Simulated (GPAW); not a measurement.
Planning a run of GPAW 26.7.0 on TiNCl (Pmmn). The input:

```python
import json
import numpy as np
from gpaw.mpi import world
from gpaw import GPAW

path = [[0.000000, 0.000000, 0.000000],
    [0.062500, 0.000000, 0.000000],
    [0.125000, 0.000000, 0.000000],
    [0.187500, 0.000000, 0.000000],
    [0.250000, 0.000000, 0.000000],
    [0.312500, 0.000000, 0.000000],
    [0.375000, 0.000000, 0.000000],
    [0.437500, 0.000000, 0.000000],
    [0.500000, 0.000000, 0.000000],
    [0.500000, 0.062500, 0.000000],
    [0.500000, 0.125000, 0.000000],
    [0.500000, 0.187500, 0.000000],
    [0.500000, 0.250000, 0.000000],
    [0.500000, 0.312500, 0.000000],
    [0.500000, 0.375000, 0.000000],
    [0.500000, 0.437500, 0.000000],
    [0.500000, 0.500000, 0.000000],
    [0.437500, 0.500000, 0.000000],
    [0.375000, 0.500000, 0.000000],
    [0.312500, 0.500000, 0.000000],
    [0.250000, 0.500000, 0.000000],
    [0.187500, 0.500000, 0.000000],
    [0.125000, 0.500000, 0.000000],
    [0.062500, 0.500000, 0.000000],
    [0.000000, 0.500000, 0.000000],
    [0.000000, 0.437500, 0.000000],
    [0.000000, 0.375000, 0.000000],
    [0.000000, 0.312500, 0.000000],
    [0.000000, 0.250000, 0.000000],
    [0.000000, 0.187500, 0.000000],
    [0.000000, 0.125000, 0.000000],
    [0.000000, 0.062500, 0.000000],
    [0.000000, 0.000000, 0.000000],
    [0.000000, 0.000000, 0.062500],
    [0.000000, 0.000000, 0.125000],
    [0.000000, 0.000000, 0.187500],
    [0.000000, 0.000000, 0.250000],
    [0.000000, 0.000000, 0.312500],
    [0.000000, 0.000000, 0.375000],
    [0.000000, 0.000000, 0.437500],
    [0.000000, 0.000000, 0.500000],
    [0.062500, 0.000000, 0.500000],
    [0.125000, 0.000000, 0.500000],
    [0.187500, 0.000000, 0.500000],
    [0.250000, 0.000000, 0.500000],
    [0.312500, 0.000000, 0.500000],
    [0.375000, 0.000000, 0.500000],
    [0.437500, 0.000000, 0.500000],
    [0.500000, 0.000000, 0.500000],
    [0.500000, 0.062500, 0.500000],
    [0.500000, 0.125000, 0.500000],
    [0.500000, 0.187500, 0.500000],
    [0.500000, 0.250000, 0.500000],
    [0.500000, 0.312500, 0.500000],
    [0.500000, 0.375000, 0.500000],
    [0.500000, 0.437500, 0.500000],
    [0.500000, 0.500000, 0.500000],
    [0.437500, 0.500000, 0.500000],
    [0.375000, 0.500000, 0.500000],
    [0.312500, 0.500000, 0.500000],
    [0.250000, 0.500000, 0.500000],
    [0.187500, 0.500000, 0.500000],
    [0.125000, 0.500000, 0.500000],
    [0.062500, 0.500000, 0.500000],
    [0.000000, 0.500000, 0.500000],
    [0.000000, 0.437500, 0.500000],
    [0.000000, 0.375000, 0.500000],
    [0.000000, 0.312500, 0.500000],
    [0.000000, 0.250000, 0.500000],
    [0.000000, 0.187500, 0.500000],
    [0.000000, 0.125000, 0.500000],
    [0.000000, 0.062500, 0.500000],
    [0.000000, 0.000000, 0.500000],
    [0.500000, 0.000000, 0.000000],
    [0.500000, 0.000000, 0.062500],
    [0.500000, 0.000000, 0.125000],
    [0.500000, 0.000000, 0.187500],
    [0.500000, 0.000000, 0.250000],
    [0.500000, 0.000000, 0.312500],
    [0.500000, 0.000000, 0.375000],
    [0.500000, 0.000000, 0.437500],
    [0.500000, 0.000000, 0.500000],
    [0.000000, 0.500000, 0.000000],
    [0.000000, 0.500000, 0.062500],
    [0.000000, 0.500000, 0.125000],
    [0.000000, 0.500000, 0.187500],
    [0.000000, 0.500000, 0.250000],
    [0.000000, 0.500000, 0.312500],
    [0.000000, 0.500000, 0.375000],
    [0.000000, 0.500000, 0.437500],
    [0.000000, 0.500000, 0.500000],
    [0.500000, 0.500000, 0.000000],
    [0.500000, 0.500000, 0.062500],
    [0.500000, 0.500000, 0.125000],
    [0.500000, 0.500000, 0.187500],
    [0.500000, 0.500000, 0.250000],
    [0.500000, 0.500000, 0.312500],
    [0.500000, 0.500000, 0.375000],
    [0.500000, 0.500000, 0.437500],
    [0.500000, 0.500000, 0.500000]]
calc = GPAW('gs.gpw').fixed_density(kpts=path,
    symmetry='off',
    nbands=34,
    convergence={'bands': 30},
    txt='bands.txt')
res = {}
kpts = calc.get_ibz_k_points()
res['kpts'] = kpts
res['eigenvalues'] = [calc.get_eigenvalues(kpt=k) for k in range(len(kpts))]
res['n_electrons'] = calc.get_number_of_electrons()

if world.rank == 0:
    with open('result.json', 'w') as f:
        json.dump(res, f, default=lambda x: x.tolist())
```

```sh
mpirun -n 4 gpaw python run.py
```

**Question.** Estimate wall time and host memory on 4 MPI ranks of Arm Neoverse N1, shared host.

It took 68 s; on shared hardware allow 34 s to 2.3 min. Peak host memory was 1.1 GiB.

[Paths, hosts, dates, memory and timing lines, banners, echoed tables and standing remarks are left out of the program output.]

[Logs are printed without paths, hosts, clocks, repeated set-up lines and the standing remarks that a program may print on its own settings, such as how far it seeks lower states.]

[Runs of the session that timed out or met a known fault of the program may be left out.]

[Hosts, paths, dates, database ids (printed as entryN), source tags and the programs' standing remarks are cut or masked in the printed files.]
